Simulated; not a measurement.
# Angle-resolved view of monolayer V2O5, part 2 of 6

Wanted: the bands by layer, the work function or ionisation potential, and valence spectra of monolayer V2O5.

DFT, PBEsol+U, plane-wave PAW, default files, scalar-relativistic.

So far. Step 2 (The crystal that the slab is cut from): The starting moments died away, so the state found is non-magnetic.

### 3. Relaxation

System of this step: V2O5. The cell holds 14 atoms: 10 O and 4 V. Cell: a = 6.290 Å, b = 6.597 Å, c = 19.595 Å, α = 90.0°, β = 90.0°, γ = 75.9°. It derives from V2O5. How the cell was made: sheets cut from a layered crystal; 1 sheet. Regions: L1, 2 atoms (2 O); L2, 10 atoms (6 O and 4 V); L3, 2 atoms (2 O). Vacuum lies along c.

Levels and vacuum steps follow bond lengths, so the atoms are relaxed first. A dispersion term is on.

input.yaml

```yaml
crystal:
  lattice:
    - [6.2899, 0.0, 0.0]
    - [1.605672, 6.39885, 0.0]
    - [0.0, 0.0, 19.5947179511]
  atoms:
    - { symbol: O, position: [0.482362709, 0.290399783, 0.617243789] }
    - { symbol: O, position: [0.138489269, 0.86323153, 0.597537413] }
    - { symbol: O, position: [0.115736909, 0.295941379, 0.53906538] }
    - { symbol: V, position: [0.410548939, 0.290811768, 0.538934069], spin: 2.0 }
    - { symbol: V, position: [0.247864533, 0.833486605, 0.522765435], spin: 2.0 }
    - { symbol: O, position: [0.460936366, 0.986210952, 0.513400205] }
    - { symbol: O, position: [0.364430629, 0.563229841, 0.509284116] }
    - { symbol: O, position: [0.785068973, 0.64621795, 0.490715884] }
    - { symbol: O, position: [0.688563236, 0.223236839, 0.486599795] }
    - { symbol: V, position: [0.901635069, 0.375961187, 0.477234565], spin: 2.0 }
    - { symbol: V, position: [0.738950663, 0.918636023, 0.461065931], spin: 2.0 }
    - { symbol: O, position: [0.033762693, 0.913506412, 0.46093462] }
    - { symbol: O, position: [0.011010333, 0.346216261, 0.402462587] }
    - { symbol: O, position: [0.667136893, 0.919048008, 0.382756211] }
magnetization:
  spin_polarized: true
kpoints:
  mp_grid: { grid: [4, 4, 1] }
scf:
  occupations: { method: fermi_dirac, width: 0.02 }
  n_extra_bands: 12
hamiltonian:
  xc: pbesol
  pseudopotentials: { kind: paw }
  dispersion: d3bj
  hubbard:
    projectors: ortho-atomic
    sites: [{ species: V, l: d, u_eff: 3.25 }]
output:
  forces: true
  write_potential: true
  volumetric_format: []
relax:
  f_tol: 0.03
  max_steps: 45
  cell: { fix: [c, alpha, beta] }
```

The run is started by

```console
> dft run input.yaml --threads 4 --pin off --max-ram 14336MiB --backend cpu --events-out ev --progress --plain --runs-dir out
```

Numbers of over 12 decimals in the logs are rounded to 6 here.

What it wrote:

```text
[...]
Crystal: 14 atoms, lattice volume = 788.651 Å³
Basis set: ecut = 420 eV, 15379 PW (Γ), exchange–correlation on 90×90×270 points (8 copies of the dense FFT grid, shifted against one another)
Bands: 68, of which v1, the nominal top of the filled ones, is band 56 counted from 1 (55 counted from 0)
Symmetry: 2 space group operations
[...]
k-points: 10 of 16
[...]
Starting moments: Σ|m| = 8 μB on 4 of 14 sites
[...]
SCF iter   1: F=—  HF=-17160.801669 eV  |F-HF|=—  |Δ(HF+E_count)|=         —  Δρ=8.04e-2 (↑8.04e-2 ↓5.18e-2)  dr2=1.19e2  dr2_m=8.10e0  M=0.000 μB ∫|m|=2.531 μB  β_m=0.30  ethr=3.10e-3  ⟨swp⟩=7.5  Hψ=5331  notcnv=0
[...]
SCF iter  28: F=-17142.279076 eV  HF=-17142.279076 eV  |F-HF|=5.64e-10  |Δ(HF+E_count)|=  2.36e-10  Δρ=1.87e-7 (↑1.65e-7 ↓1.87e-7)  dr2=6.29e-10  dr2_m=9.27e-11  M=0.000 μB ∫|m|=0.000 μB  ethr=1.00e-12  ⟨swp⟩=4.5  Hψ=6414  notcnv=0
[...]
SCF 1 converged in 28 iterations: F = -17142.279076 eV  dr2 = 6.29e-10
[...]
relax step   1: F+E_penalty+E_count = -17142.27907568 eV  Δ(F+E_penalty+E_count) = +0.000e0 eV  max|allowed force component| = 1.750e0 eV/Å  Δτ_max = 0.0000 Å  P = -2.165 GPa  Ω = 788.651 Å³  fix = [c, alpha, beta]  reactions: c -2.509 GPa; alpha +0.055, beta -0.055 GPa/rad  (28 SCF iters, dr2 threshold 1.00e-7 eV, accepted)
Crystal: 14 atoms, lattice volume = 771.119 Å³
Basis set: ecut = 420 eV, 15047 PW (Γ), exchange–correlation on 90×90×270 points (8 copies of the dense FFT grid, shifted against one another)
[...]
Starting moments: Σ|m| = 8 μB on 4 of 14 sites; this step starts from the density that it was given
[...]
iter 1 solved again at ethr=6.56e-5 eV; its pass at ethr=3.10e-3 eV (dr2=7.35e-2 eV) is discarded
[...]
SCF iter  15: F=-17142.567524 eV  HF=-17142.567524 eV  |F-HF|=9.93e-10  |Δ(HF+E_count)|=   1.35e-8  Δρ=6.24e-7 (↑6.24e-7 ↓5.28e-7)  dr2=4.30e-9  dr2_m=1.27e-9  M=0.000 μB ∫|m|=0.000 μB  ethr=1.91e-11  ⟨swp⟩=6.0  Hψ=7901  notcnv=0
the starting moments were not kept: the SCF closed with an absolute magnetisation of 1.1e-4 μB, where they sum to 8 μB in size (4 sites). That is at most 0.1 of that sum. Measured as dr2_m measures the in/out step, that magnetisation stands 1.8e-9 eV from none, at or under the dr2_threshold of 1.4e-6 eV: it is no larger than a step whose dr2_m would equal this threshold.
SCF 2 converged in 15 iterations: F = -17142.567524 eV  dr2 = 4.30e-9
relax step   2: F+E_penalty+E_count = -17142.56752435 eV  Δ(F+E_penalty+E_count) = -2.884e-1 eV  max|allowed force component| = 7.423e-1 eV/Å  Δτ_max = 0.0343 Å  P = -0.847 GPa  Ω = 771.119 Å³  energy of the carried Pulay correction = +1.865e-2 eV  fix = [c, alpha, beta]  reactions: c -1.005 GPa; alpha +0.030, beta -0.025 GPa/rad  (15 SCF iters, dr2 threshold 1.40e-6 eV, accepted)
Crystal: 14 atoms, lattice volume = 760.815 Å³
Basis set: ecut = 420 eV, 14871 PW (Γ), exchange–correlation on 90×90×270 points (8 copies of the dense FFT grid, shifted against one another)
[...]
SCF iter  14: F=-17142.627259 eV  HF=-17142.627259 eV  |F-HF|=1.58e-9  |Δ(HF+E_count)|=   1.22e-8  Δρ=8.27e-7 (↑4.77e-7 ↓8.27e-7)  dr2=7.35e-9  dr2_m=1.20e-9  M=0.000 μB ∫|m|=0.000 μB  ethr=8.50e-11  ⟨swp⟩=6.0  Hψ=8061  notcnv=0
[...]
SCF 3 converged in 14 iterations: F = -17142.627259 eV  dr2 = 7.35e-9
relax step   3: F+E_penalty+E_count = -17142.62725896 eV  Δ(F+E_penalty+E_count) = -5.973e-2 eV  max|allowed force component| = 7.471e-2 eV/Å  Δτ_max = 0.0238 Å  P = +0.088 GPa  Ω = 760.815 Å³  energy of the carried Pulay correction = +2.980e-2 eV  fix = [c, alpha, beta]  reactions: c +0.150 GPa; alpha +0.010, beta -0.016 GPa/rad  (14 SCF iters, dr2 threshold 1.40e-6 eV, accepted)
[...]
relax step   4: F+E_penalty+E_count = -17142.62743176 eV  Δ(F+E_penalty+E_count) = -1.728e-4 eV  max|allowed force component| = 1.665e-1 eV/Å  Δτ_max = 0.0897 Å  P = -0.012 GPa  Ω = 764.175 Å³  energy of the carried Pulay correction = +2.615e-2 eV  fix = [c, alpha, beta]  reactions: c -0.087 GPa; alpha -0.008, beta +0.035 GPa/rad  (15 SCF iters, dr2 threshold 3.49e-7 eV, accepted)
[...]
relax step   5: F+E_penalty+E_count = -17142.62824185 eV  Δ(F+E_penalty+E_count) = -8.101e-4 eV  max|allowed force component| = 2.395e-2 eV/Å  Δτ_max = 0.0107 Å  P = -0.012 GPa  Ω = 765.399 Å³  energy of the carried Pulay correction = +2.482e-2 eV  fix = [c, alpha, beta]  reactions: c -0.017 GPa; alpha +0.000, beta +0.006 GPa/rad  (12 SCF iters, dr2 threshold 1.40e-6 eV, accepted)
[...]
relax step   6: F+E_penalty+E_count = -17142.62784613 eV  Δ(F+E_penalty+E_count) = +3.957e-4 eV  max|allowed force component| = 1.312e-2 eV/Å  Δτ_max = 0.0066 Å  P = +0.003 GPa  Ω = 766.131 Å³  energy of the carried Pulay correction = +2.403e-2 eV  fix = [c, alpha, beta]  reactions: c +0.015 GPa; alpha -0.001, beta +0.001 GPa/rad  (13 SCF iters, accepted)
[...]
relax step   7: F+E_penalty+E_count = -17142.60933304 eV  Δ(F+E_penalty+E_count) = +1.851e-2 eV  max|allowed force component| = 1.354e-2 eV/Å  Δτ_max = 0.0000 Å  P = -0.043 GPa  Ω = 766.131 Å³  fix = [c, alpha, beta]  reactions: c -0.012 GPa; alpha -0.001, beta +0.002 GPa/rad  stress off target by 8.95e-2 GPa on what of the cell is left free  SCF on the basis re-selected at this cell (its energy is not comparable with the rows above)  (9 SCF iters)
[...]
relax step   8: F+E_penalty+E_count = -17142.61118081 eV  Δ(F+E_penalty+E_count) = -1.848e-3 eV  max|allowed force component| = 1.062e-2 eV/Å  Δτ_max = 0.0119 Å  P = -0.003 GPa  Ω = 764.975 Å³  energy of the carried Pulay correction = +1.234e-3 eV  fix = [c, alpha, beta]  reactions: c -0.010 GPa; alpha -0.001, beta -0.001 GPa/rad  (13 SCF iters, dr2 threshold 2.00e-8 eV, accepted)
[...]
SCF iter   1: F=—  HF=-17142.609785 eV  |F-HF|=—  |Δ(HF+E_count)|=         —  Δρ=8.27e-6 (↑8.24e-6 ↓8.27e-6)  dr2=1.34e-7  dr2_m=1.06e-10  M=0.000 μB ∫|m|=0.000 μB  β_m=0.30  ethr=3.00e-7  ⟨swp⟩=4.0  Hψ=9580  notcnv=0
eigensolver tolerance schedule: the retry pair's looser diagonalisation over-reported the residual by 2502.70 of it (diagonalisation noise at 0.32 of the residual, at the tolerance the schedule requests for it); recorded, not acted on — ethr = c·dr2/N_el stays at c = 1.0e-1
[...]
Free energy (F): -17142.610124 eV
[...]
Internal energy: -17142.610124 eV  (E = F + TS)
E sigma→0 (E₀):  -17142.610124 eV
Fermi energy:    -4.431341 eV
[...]
--- Forces (eV/Å), atoms counted from 1 ---
  atom   1  O      0.00148103     0.00053342    -0.00348588
  atom   2  O     -0.00087816     0.00042389    -0.00776233
  atom   3  O      0.00676956    -0.00244185    -0.00234351
  atom   4  V     -0.00437354    -0.00228836     0.00120734
  atom   5  V     -0.00205818     0.00923343     0.00849111
  atom   6  O      0.00985853     0.00747151     0.00025752
  atom   7  O      0.00096044    -0.01058918    -0.00227406
  atom   8  O     -0.00096044     0.01058918     0.00227406
  atom   9  O     -0.00985853    -0.00747151    -0.00025752
  atom  10  V      0.00205818    -0.00923343    -0.00849111
  atom  11  V      0.00437354     0.00228836    -0.00120734
  atom  12  O     -0.00676956     0.00244185     0.00234351
  atom  13  O      0.00087816    -0.00042389     0.00776233
  atom  14  O     -0.00148103    -0.00053342     0.00348588
  max |Σ_I F_I| component: 2.17e-18 eV/Å
--- Stress (GPa, compression-positive) ---
        0.003165      -0.006487       0.001854
       -0.006487      -0.004712       0.001351
        0.001854       0.001351      -0.010573
  P = ⅓ Tr σ = -0.0040 GPa (-0.040 kbar)
--- Band table (eV; the first three rows and the last of 20) ---
  k-point 0 ↑: bands = [... 52 lower, -6.2364, -6.1205, -5.9479, -5.8536, -2.7974, -2.7841, -2.0010, -1.9682, ... 8 higher]
  k-point 1 ↑: bands = [... 52 lower, -6.3072, -6.0800, -5.8625, -5.8341, -2.8617, -2.7854, -2.1364, -1.9452, ... 8 higher]
  k-point 2 ↑: bands = [... 52 lower, -6.2718, -6.0509, -5.9199, -5.8235, -2.8874, -2.8275, -2.0831, -1.9168, ... 8 higher]
  k-point 9 ↓: bands = [... 52 lower, -6.2556, -6.0441, -5.9669, -5.7091, -3.1463, -3.1112, -2.2772, -2.0898, ... 8 higher]
Occupation matrices written to <dir>
--- The result so far, ahead of a search for a lower minimum behind the relaxation; the run's own can be another ---
--- Relaxed structure (7 steps of the walk, 7 accepted, 2 SCFs on fresh bases) ---
  F+E_penalty+E_count = -17142.61012376 eV   max|allowed force component| = 1.059e-2 eV/Å   (the final SCF, on the basis selected at the relaxed cell)
  cell:  # Å, volume = 764.9755 Å³
    - [6.278854, -0.00967918, 0]
    - [1.593005, 6.215221, 0]
    - [0, 0, 19.5947179511]
  atoms:
    - { symbol: O, position: [0.468442, 0.291480, 0.615092] }
    - { symbol: O, position: [0.161288, 0.859629, 0.598168] }
    - { symbol: O, position: [0.117989, 0.289882, 0.535254] }
    - { symbol: V, position: [0.406316, 0.289843, 0.537813] }
    - { symbol: V, position: [0.251324, 0.835373, 0.522792] }
    - { symbol: O, position: [0.463420, 0.984542, 0.511307] }
    - { symbol: O, position: [0.362348, 0.563226, 0.506279] }
    - { symbol: O, position: [0.787152, 0.646222, 0.493721] }
    - { symbol: O, position: [0.686080, 0.224906, 0.488693] }
    - { symbol: V, position: [0.898176, 0.374075, 0.477208] }
    - { symbol: V, position: [0.743184, 0.919605, 0.462187] }
    - { symbol: O, position: [0.031511, 0.919566, 0.464746] }
    - { symbol: O, position: [-0.011789, 0.349819, 0.401832] }
    - { symbol: O, position: [0.681058, 0.917968, 0.384908] }
--- Search for a lower minimum behind the relaxation: the rows below count on from the relaxation's ---
SCF iter   1: F=—  HF=-17160.087951 eV  |F-HF|=—  |Δ(HF+E_count)|=         —  Δρ=8.47e-2 (↑8.47e-2 ↓5.28e-2)  dr2=1.11e2  dr2_m=1.06e1  M=0.000 μB ∫|m|=2.438 μB  β_m=0.30  ethr=3.10e-3  ⟨swp⟩=7.5  Hψ=5330  notcnv=0
[...]
SCF iter  26: F=-17142.610124 eV  HF=-17142.610124 eV  |F-HF|=6.08e-10  |Δ(HF+E_count)|=  8.00e-11  Δρ=1.77e-7 (↑1.77e-7 ↓8.94e-8)  dr2=5.52e-10  dr2_m=4.02e-11  M=0.000 μB ∫|m|=0.000 μB  ethr=1.03e-12  ⟨swp⟩=1.0  Hψ=3314  notcnv=0
SCF 1 converged in 26 iterations: F = -17142.610124 eV  dr2 = 5.52e-10
SCF converged after 8 iterations
Magnetization: 0.0000 μB (56.0000 up, 56.0000 down)
Absolute magnetization: 0.0000 μB (∫|ρ↑−ρ↓|, with the PAW one-centre terms)
[...]
Per-site moments (μB) at R_I (Å): [(-8.942747360734724e-7, 0.645305), (-7.292697479284273e-7, 0.649846), (-3.28623430408285e-7, 0.728896), (9.468727030854728e-7, 0.645305), (8.472622826599023e-7, 0.649846), (-2.3533478873270995e-7, 0.757163), (-3.2499619709956066e-7, 0.719078), (-3.2499619711759806e-7, 0.719078), (-2.3533478872443423e-7, 0.757163), (8.47262282599874e-7, 0.649846), (9.46872703037949e-7, 0.645305), (-3.286234303855979e-7, 0.728896), (-7.292697479124516e-7, 0.649846), (-8.942747359971022e-7, 0.645305)]
Free energy (F): -17142.610124 eV
[...]
Internal energy: -17142.610124 eV  (E = F + TS)
E sigma→0 (E₀):  -17142.610124 eV
Fermi energy:    -4.431341 eV
[...]
--- Forces (eV/Å), atoms counted from 1 ---
  atom   1  O      0.00148103     0.00053342    -0.00348588
  atom   2  O     -0.00087816     0.00042389    -0.00776233
  atom   3  O      0.00676956    -0.00244185    -0.00234351
  atom   4  V     -0.00437354    -0.00228836     0.00120734
  atom   5  V     -0.00205818     0.00923343     0.00849111
  atom   6  O      0.00985853     0.00747151     0.00025752
  atom   7  O      0.00096044    -0.01058918    -0.00227406
  atom   8  O     -0.00096044     0.01058918     0.00227406
  atom   9  O     -0.00985853    -0.00747151    -0.00025752
  atom  10  V      0.00205818    -0.00923343    -0.00849111
  atom  11  V      0.00437354     0.00228836    -0.00120734
  atom  12  O     -0.00676956     0.00244185     0.00234351
  atom  13  O      0.00087816    -0.00042389     0.00776233
  atom  14  O     -0.00148103    -0.00053342     0.00348588
  max |Σ_I F_I| component: 2.17e-18 eV/Å
--- Stress (GPa, compression-positive) ---
        0.003165      -0.006487       0.001854
       -0.006487      -0.004712       0.001351
        0.001854       0.001351      -0.010573
  P = ⅓ Tr σ = -0.0040 GPa (-0.040 kbar)
--- Band table (eV; the first three rows and the last of 20) ---
  k-point 0 ↑: bands = [... 52 lower, -6.2364, -6.1205, -5.9479, -5.8536, -2.7974, -2.7841, -2.0010, -1.9682, ... 8 higher]
  k-point 1 ↑: bands = [... 52 lower, -6.3072, -6.0800, -5.8625, -5.8341, -2.8617, -2.7854, -2.1364, -1.9452, ... 8 higher]
  k-point 2 ↑: bands = [... 52 lower, -6.2718, -6.0509, -5.9199, -5.8235, -2.8874, -2.8275, -2.0831, -1.9168, ... 8 higher]
  k-point 9 ↓: bands = [... 52 lower, -6.2556, -6.0441, -5.9669, -5.7091, -3.1463, -3.1112, -2.2772, -2.0898, ... 8 higher]
--- Relaxed structure (7 steps of the walk, 7 accepted, 2 SCFs on fresh bases) ---
[...]
cell:  # Å, volume = 764.9755 Å³
    - [6.278854, -0.00967918, 0]
    - [1.593005, 6.215221, 0]
    - [0, 0, 19.5947179511]
  atoms:
    - { symbol: O, position: [0.468442, 0.291480, 0.615092] }
    - { symbol: O, position: [0.161288, 0.859629, 0.598168] }
    - { symbol: O, position: [0.117989, 0.289882, 0.535254] }
    - { symbol: V, position: [0.406316, 0.289843, 0.537813] }
    - { symbol: V, position: [0.251324, 0.835373, 0.522792] }
    - { symbol: O, position: [0.463420, 0.984542, 0.511307] }
    - { symbol: O, position: [0.362348, 0.563226, 0.506279] }
    - { symbol: O, position: [0.787152, 0.646222, 0.493721] }
    - { symbol: O, position: [0.686080, 0.224906, 0.488693] }
    - { symbol: V, position: [0.898176, 0.374075, 0.477208] }
    - { symbol: V, position: [0.743184, 0.919605, 0.462187] }
    - { symbol: O, position: [0.031511, 0.919566, 0.464746] }
    - { symbol: O, position: [-0.011789, 0.349819, 0.401832] }
    - { symbol: O, position: [0.681058, 0.917968, 0.384908] }
```

It took 6.9 min on 4 threads of Arm Neoverse V2, shared host; peak memory 2.3 GiB.

Relaxation path:

```
step  energy less that of the first step (eV)  largest force component (eV/Å)  pressure (GPa)  volume (Å³)
   1                                   0.0000                          1.7496           -2.16       788.65
   2                                  -0.2884                          0.7423           -0.85       771.12
   3                                  -0.3482                          0.0747            0.09       760.82
   4                                  -0.3484                          0.1665           -0.01       764.17
   5                                  -0.3492                          0.0240           -0.01       765.40
   6                                  -0.3488                          0.0131            0.00       766.13
  7*                                  -0.3303                          0.0135           -0.04       766.13
   8                                  -0.3321                          0.0106            0.00       764.98
  9*                                  -0.3310                          0.0106            0.00       764.98
  9*                                  -0.3310                          0.0106            0.00       764.98
```

Relaxation steps marked * repeat the geometry before them on a plane-wave basis chosen anew for their cell, so energy and pressure can jump there.

The run keeps the 2 symmetry operations that it works with, so distortions that break them were not tested.

```
cell as run  before  after  change
      a (Å)   6.290  6.279  -0.2 %
      b (Å)   6.597  6.416  -2.7 %
      γ (°)   75.91  75.71  -0.3 %
```

The atoms that moved most (Å, along periodic axes as changes of fractional coordinates times the final cell, across vacuum about the mean position):

```
atom      dx      dy      dz  length
  O2   0.137  -0.023   0.012   0.140
 O13  -0.137   0.023  -0.012   0.140
 O14   0.086  -0.007   0.042   0.096
  O1  -0.086   0.007  -0.042   0.096
 O12  -0.004   0.038   0.075   0.084
  O3   0.004  -0.038  -0.075   0.084
  O8   0.013   0.000   0.059   0.060
  O7  -0.013   0.000  -0.059   0.060
```

Final coordinates:

```cif
data_structure
_symmetry_space_group_name_H-M 'P 1'
_symmetry_Int_Tables_number 1
_cell_length_a 6.2789
_cell_length_b 6.4161
_cell_length_c 19.5947
_cell_angle_alpha 90.000
_cell_angle_beta 90.000
_cell_angle_gamma 75.712
_cell_volume 764.98
loop_
_atom_site_label
_atom_site_type_symbol
_atom_site_fract_x
_atom_site_fract_y
_atom_site_fract_z
_atom_site_occupancy
O1 O 0.46844 0.29148 0.61509 1
O2 O 0.16129 0.85963 0.59817 1
O3 O 0.11799 0.28988 0.53525 1
V4 V 0.40632 0.28984 0.53781 1
V5 V 0.25132 0.83537 0.52279 1
O6 O 0.46342 0.98454 0.51131 1
O7 O 0.36235 0.56323 0.50628 1
O8 O 0.78715 0.64622 0.49372 1
O9 O 0.68608 0.22491 0.48869 1
V10 V 0.89818 0.37408 0.47721 1
V11 V 0.74318 0.91960 0.46219 1
O12 O 0.03151 0.91957 0.46475 1
O13 O 0.98821 0.34982 0.40183 1
O14 O 0.68106 0.91797 0.38491 1
```

Numbers from this step:

```yaml
free_energy: -17142.6101 eV
fermi_energy: -4.431 eV
pressure: -0.004040 GPa
gap_on_the_k_mesh: 2.563 eV
ionisation_potential_upper_face: 8.773 eV
upper_vacuum_level_less_the_lowest_empty_level_kohn_sham_affinity: 6.21 eV
ionisation_potential_lower_face: 8.773 eV
```

The relaxation ends with a largest force component of 0.011 eV/Å. No moment survives the cycle: this start ends non-magnetic.

(Continued in part 3 of 6.)

[Logs are printed without paths, hosts, clocks, repeated set-up lines and the standing remarks that a program may print on its own settings, such as how far it seeks lower states.]

[Hosts, paths, dates, database ids (printed as entryN), source tags and the programs' standing remarks are cut or masked in the printed files.]

[Maps of the electrostatic potential energy from the program leave out the sawtooth potential of an applied field or a dipole correction, so their vacuum need not be flat; work functions include it.]
